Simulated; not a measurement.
System: LuTlTeSe (model structure), space group R3m.

```yaml
crystal:
  lattice:
    - [2.12573, 1.22729, 8.01400]
    - [-2.12573, 1.22729, 8.01400]
    - [0.00000, -2.45458, 8.01400]
  atoms:
    - { symbol: Tl, position: [0.99794, 0.99794, 0.99794] }
    - { symbol: Lu, position: [0.50566, 0.50566, 0.50566] }
    - { symbol: Te, position: [0.76373, 0.76373, 0.76373] }
    - { symbol: Se, position: [0.23267, 0.23267, 0.23267] }
```

Computed with an electronic-structure code: DFT, PBE, plane-wave PAW, default files, scalar-relativistic, independent-particle optical response without local fields. Run with response mesh 8×8×8, line width 0.15 eV, cutoff 420 eV, fixed occupations, geometry relaxed. Excitons and phonon-assisted transitions are missing, and so are local fields; PBE gaps are as a rule too small, which pulls the onset down and ε∞ up, while the missing spin-orbit coupling works the other way with such heavy atoms.

**Question.** Give the Im ε against photon energy at this level of theory.

Light drives vertical transitions, so the absorption sets in only above the least direct gap, 1.68 eV, apart from the broadening. The most distinct maxima of the Im ε (E ∥ x or y) lie at 2.75, 3.80 and 7.35 eV, the highest at 2.75 eV. It passes 3 % of its top at 2.3 eV.

Im ε against photon energy; read off at these points:

```tsv
photon energy (eV)	E ∥ x or y	E ∥ z
1.00	0	0
1.50	2.3e-5	0.00624
2.00	0.0360	0.421
2.50	6.56	2.07
2.75	19.1	7.09
3.00	13.1	13.5
3.50	13.5	29.9
3.60	15.1	30.3
3.80	16.5	25.0
4.00	15.7	18.5
4.50	14.1	15.3
5.00	9.10	9.16
5.50	5.76	5.34
6.00	3.66	3.10
6.50	3.09	2.14
7.00	4.29	1.63
7.35	5.51	1.63
7.50	5.25	1.66
8.00	3.43	2.06
8.50	2.66	2.08
9.00	2.98	2.73
9.50	1.88	2.03
10.00	1.72	2.62
10.50	1.40	1.98
11.00	1.35	1.32
11.50	1.10	0.992
12.00	0.883	0.869
12.50	0.894	0.846
13.00	1.04	0.860
13.50	0.743	0.774
14.00	0.962	1.12
14.50	0.810	0.894
15.00	0.804	0.882
```

Run time: 3 min on 4 threads of Arm Neoverse V2, shared host (SCF and optical response, PBE, LuTlTeSe, 4 atoms, k-mesh 6×6×6, cutoff 420 eV, dense mesh 8×8×8).

[Logs are printed without paths, hosts, clocks, repeated set-up lines and the standing remarks that a program may print on its own settings, such as how far it seeks lower states.]

[Hosts, paths, dates, database ids (printed as entryN), source tags and the programs' standing remarks are cut or masked in the printed files.]
